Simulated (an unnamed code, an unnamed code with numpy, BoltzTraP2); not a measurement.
## CuCl: Seebeck coefficient, 300 K against p-type doping, fitted and tested on a withheld row

System: CuCl, 1 Cu and 1 Cl in the cell, space group F-43m. Cell as run: a = 3.682, b = 3.682, c = 3.682 Å, angles 60.0, 60.0, 60.0°, 2 atoms. From the study “Band extrema and thermoelectric coefficients of CuCl”.

Method: DFT LDA, scalar-relativistic, plane waves, PAW (unnamed code). Settings shared by all rows: cutoff 420 eV. Semilocal functionals usually give gaps that are too small, and light masses that are too light along with them. Without spin–orbit coupling the valence top is threefold; the coupling would split off one band and change the heavy-hole masses. If the crystal is layered, the relaxed spacing and all that follows from it lack the dispersion forces that bind the layers.

Boltzmann transport in rigid bands with a constant relaxation time, without phonon drag. Mean of the diagonal.

Computed values, one withheld:

| p-type doping (cm⁻³) | Seebeck coefficient, 300 K (μV/K) |
| --- | --- |
| 1.000e17 | 864.5 |
| 1.000e18 | 666.1 |
| 3.000e18 | ? |
| 1.000e19 | 468.2 |
| 3.000e19 | 374.6 |
| 1.000e20 | 274.4 |
| 3.000e20 | 187.7 |
| 1.000e21 | 103.1 |

What Seebeck coefficient, 300 K should the row at p-type doping = 3.000e18 cm⁻³ hold? Fit a suitable law to the other rows.

**Law.** For a non-degenerate semiconductor the Seebeck coefficient moves by (k/e) ln 10 = 198 μV/K for each decade of carriers, a straight line in log10 n. Only rows with |S| over 200 μV/K (a picked bound, near the onset of degeneracy) and past any maximum of |S| are used. In symbols, S = c0 + c1 log10 n, with Seebeck coefficient, 300 K in μV/K.

**Fit.** Least squares on 5 rows: the means are 18.6954 for log10 n and 529.56 for the value; the sums about the means are Sxx = 5.76362 and Sxy = -1135.5. So c1 = Sxy/Sxx = -197.011 and c0 = 529.56 − c1 × 18.6954 = 4212.76.

| p-type doping (cm⁻³) | log10 n | computed | fit | computed − fit |
| --- | --- | --- | --- | --- |
| 1.000e17 | 17 | 864.5 | 863.57 | 0.93 |
| 1.000e18 | 18 | 666.1 | 666.56 | -0.46 |
| 1.000e19 | 19 | 468.2 | 469.55 | -1.35 |
| 3.000e19 | 19.477 | 374.6 | 375.58 | -0.98 |
| 1.000e20 | 20 | 274.4 | 272.54 | 1.86 |

The slope is -197 μV/K a decade, 99 % of the non-degenerate 198.

**Prediction.** At p-type doping = 3.000e18 cm⁻³, log10 n = 18.477, so the law predicts 572.59 μV/K. The computed value is 571.6 μV/K, 0.99 below the prediction (0.2 % of it). The row lies between fitted rows, so this is an interpolation. The miss is about equal to the rms residual of the fit, 1.21.

Wall times in the study that this comes from, which may hold more runs than are used here (unnamed code, LDA, CuCl, 2 atoms, cutoff 420 eV), all on 2 threads of Arm Neoverse V2, shared host:

| run | k-mesh | dense mesh | runs | wall time |
| --- | --- | --- | --- | --- |
| SCF | 6×6×6 | – | 1 | 1.7 s |
| cell relaxation | 12×12×12 | – | 1 | 47 s |
| cell relaxation | 9×9×9 | – | 2 | 6.7 to 14 s each |
| SCF, dense-mesh levels and bands, from a saved state | 9×9×9 | 14×14×14 | 1 | 9.8 s |
| SCF and states at listed k-points, from a saved state | 9×9×9 | – | 1 | 5.4 s |

[Hosts, paths, dates, database ids (printed as entryN), source tags and the programs' standing remarks are cut or masked in the printed files.]
